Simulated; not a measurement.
# Screening in AgCSO3F3 (R-3), part 2 of 2

How strongly does AgCSO3F3 (R-3) screen? Routes: perturbation theory, a sum over states and the RPA step of G0W0.

Linear response on PBE, plane waves, PAW. Known limits of the many-body steps: not at the basis limit; d shell near the gap, gap tends to lie low; no spin-orbit coupling.

So far. Step 2 (Response to a homogeneous field): One over ε∞ averages 0.40, above the quarter of exact exchange in PBE0, which should therefore fall short. Step 3 (Independent-particle spectrum): The sum gives ε∞ = 2.87 and 2.74 without local fields.

In doubt: one-shot GW on d or f shells is unsure (step 4), so the values of those runs are not to be relied on.

### Step 3. Independent-particle spectrum (continued)

Level of this step: independent-particle optics on PBE, plane waves, PAW; PAW set soft_1.

Independent particles, no local fields, Gaussian width 0.2 eV. The ε₁ by photon energy:

```csv
photon energy (eV),xx=yy,zz
0,2.83,2.69
1,2.85,2.72
2,2.92,2.81
3,3.08,3.05
4,3.35,3.40
5,3.81,2.91
6,3.99,3.33
7,3.09,2.52
8,2.80,2.10
9,2.54,2.55
10,1.51,1.26
11,1.11,1.75
12,1.67,1.23
13,1.23,1.91
14,1.14,1.65
15,0.758,1.46
16,1.09,0.715
17,1.01,0.733
18,0.693,0.746
19,0.480,0.990
20,0.234,0.775
21,0.392,0.783
22,0.590,0.787
23,0.650,0.72
24,0.687,0.716
25,0.702,0.792
```

### Step 4. RPA screening from the G0W0 run

G0W0 replaces the xc potential by the self-energy, built once from these orbitals. Only a window of levels is corrected, while the sums run over the empty bands that the input names. This step takes PAW set soft_1 files.

This step: G0W0 on PBE, plane waves, PAW; PAW set soft_1.

Input file input.yaml:

```yaml
crystal:
  lattice:
    - [2.656, 1.533442315, 10.8866666667]
    - [-2.656, 1.533442315, 10.8866666667]
    - [0.0, -3.0668846299, 10.8866666667]
  atoms:
    - { symbol: Ag, position: [0.664832546, 0.664832546, 0.664832546] }
    - { symbol: Ag, position: [0.335167454, 0.335167454, 0.335167454] }
    - { symbol: C, position: [0.116461507, 0.116461507, 0.116461507] }
    - { symbol: C, position: [0.883538493, 0.883538493, 0.883538493] }
    - { symbol: S, position: [0.0590977777, 0.0590977777, 0.0590977777] }
    - { symbol: S, position: [0.9409022223, 0.9409022223, 0.9409022223] }
    - { symbol: O, position: [0.7831085878, 0.0394715722, 0.3215094394] }
    - { symbol: O, position: [0.3215094394, 0.7831085878, 0.0394715722] }
    - { symbol: O, position: [0.0394715722, 0.3215094394, 0.7831085878] }
    - { symbol: O, position: [0.2168914122, 0.9605284278, 0.6784905606] }
    - { symbol: O, position: [0.6784905606, 0.2168914122, 0.9605284278] }
    - { symbol: O, position: [0.9605284278, 0.6784905606, 0.2168914122] }
    - { symbol: F, position: [0.348794923, 0.1646414406, 0.8767344618] }
    - { symbol: F, position: [0.8767344618, 0.348794923, 0.1646414406] }
    - { symbol: F, position: [0.1646414406, 0.8767344618, 0.348794923] }
    - { symbol: F, position: [0.651205077, 0.8353585594, 0.1232655382] }
    - { symbol: F, position: [0.1232655382, 0.651205077, 0.8353585594] }
    - { symbol: F, position: [0.8353585594, 0.1232655382, 0.651205077] }
kpoints:
  mp_grid: { grid: [4, 4, 4] }
hamiltonian:
  xc: pbe
  pseudopotentials: { kind: paw, paw: { folder: soft_1 } }
scf:
  occupations: { method: fixed }
gw:
  n_empty_bands: 1000
  ecut_chi: 140.0
  qp_bands: [v4, c4]
  qp_kpoints: band_edges
  screening: { model: contour_deformation }
```

Command:

```console
$ dft run input.yaml --threads 2 --pin off --max-ram 92160MiB --backend cuda --events-out ev --progress --plain --runs-dir out --devices 1 --max-vram 13GiB
```

Numbers of over 12 decimals in the logs are rounded to 6 here.

The program printed:

```text
GPUs: using 1 of 1 available (devices: 1).
[...]
GPU FFT provider: cuFFT
GPU libraries: cuBLAS 13.8.2, cuFFT 12.4.0, cuSOLVER 12.3.4
Crystal: 18 atoms, lattice volume = 266.037 Å³
Basis set: ecut = 420 eV, 5167 PW (Γ)
Bands: 86, of which v1, the nominal top of the filled ones, is band 68 counted from 1 (67 counted from 0)
Symmetry: 6 space group operations
[...]
k-points: 14 of 64
[...]
0    72      9.1728    -9.9638    -4.3414   -15.8413  0.8153    10.7416    10.7088  root
[...]
13    69      5.5870   -10.7985    -3.6564   -15.4809  0.8265     6.6208     6.6129  root
    13    70      8.5071    -6.9202    -3.6152   -11.6513  0.8471     9.6380     9.6230  root
    13    71      8.9569    -9.9822    -4.1324   -15.6997  0.8221    10.5595    10.5420  root
    13    72      9.0181    -9.3478    -3.8863   -14.7276  0.8251    10.5370    10.5115  root
[key lines of the parts left out:]
SCF converged after 10 iterations
Free energy (F): -25732.355148 eV
Fermi energy:    2.772704 eV
```

It took 6.1 min on 1 × NVIDIA H100 80GB HBM3 (shared by 6 runs) with 2 threads of AMD EPYC 7R13 (Zen 3), shared host; peak memory 5.5 GiB.

Numbers from this step:

```yaml
bands_summed: 1068
rpa_eps_infinity_on_this_mesh_eigenvalues: 2.278, 2.451, 2.451
plane_waves_in_the_screening_matrix: 987
g0w0_gap_on_the_mesh: 5.248 eV
k_of_the_valence_top: 0, 0.25, -0.5
k_of_the_conduction_bottom: 0, 0, 0
starting_gap_on_the_mesh: 2.792 eV
least_direct_g0w0_gap_on_the_computed_points: 5.927 eV
```

The gap on the mesh goes from 2.79 eV to 5.25 eV, a correction of +2.46 eV. Between the two edge states, bare exchange in place of the xc potential would open the gap by 10.73 eV, and correlation takes back 8.28 eV.

Mean over the mesh in bins of 0.25 1/Å. Static inverse dielectric function, diagonal against length of q+G:

```csv
length of q+G (Å⁻¹),"static inverse dielectric function, diagonal"
0.32,0.439
0.52,0.462
0.75,0.504
1.00,0.550
1.25,0.598
1.51,0.648
1.77,0.695
2.01,0.733
2.25,0.766
2.50,0.797
2.75,0.825
3.00,0.849
3.26,0.869
3.51,0.886
3.75,0.900
4.00,0.913
4.25,0.924
4.50,0.934
4.76,0.943
5.01,0.950
5.25,0.957
5.50,0.963
5.75,0.969
5.97,0.973
```

### Step 5. The values together

Times are wall times on 1 × NVIDIA H100 80GB HBM3 (shared by 6 runs) with 2 threads of AMD EPYC 7R13 (Zen 3), shared host, good to a factor of about two.

```csv
method,mesh,"ε∞, low",middle,high,mean,time
perturbation theory (local fields and xc kernel),6×6×6,2.36,2.53,2.53,2.48,3.7 min
sum over states (no local fields),6×6×6,2.74,2.87,2.87,2.83,2 min
"RPA with local fields, on the GW mesh",4×4×4,2.28,2.45,2.45,2.39,6.1 min
```

### Step 6. Outcome

| Quantity | Value |
| --- | --- |
| perturbation theory (local fields and xc kernel) | 2.36, 2.53, 2.53 |
| sum over states (no local fields) | 2.74, 2.87, 2.87 |
| RPA with local fields, on the GW mesh | 2.28, 2.45, 2.45 |

**Reading.** Mean Born effective charge: Ag1 1.33, C3 1.97, S5 2.78, O7 -1.33, F13 -0.70 e. Distinct peaks of the ε₂ (xx=yy) stand at 7.1, 8.9, 12.8, 14.0 and 17.4 eV; the one at 8.9 eV is strongest. Distinct peaks of the loss function (xx=yy) stand at 15.0 and 20.0 eV; the one at 20 eV is strongest. The sum without local fields gives 2.83 in the mean against 2.48 by perturbation theory; local fields lower ε∞ and the xc kernel gives part of it back, though the sum also carries the error of its own mesh. The RPA values on the 4×4×4 mesh average 0.97 times those of perturbation theory (means 2.39 and 2.48). Without the xc kernel RPA should lie a little lower, as the mean does. PBE usually puts the gap too low, which tends to raise ε∞. Ions are clamped, so the lattice part of the static constant is not in these numbers.

[Paths, hosts, dates, memory and timing lines, banners, echoed tables and standing remarks are left out of the program output.]

[Logs are printed without paths, hosts, clocks, repeated set-up lines and the standing remarks that a program may print on its own settings, such as how far it seeks lower states.]

[Runs of the session that timed out or met a known fault of the program may be left out.]

[Cells called generated may have been cut or substituted from an entry of the Crystallography Open Database or the Materials Project.]

[Hosts, paths, dates, database ids (printed as entryN), source tags and the programs' standing remarks are cut or masked in the printed files.]
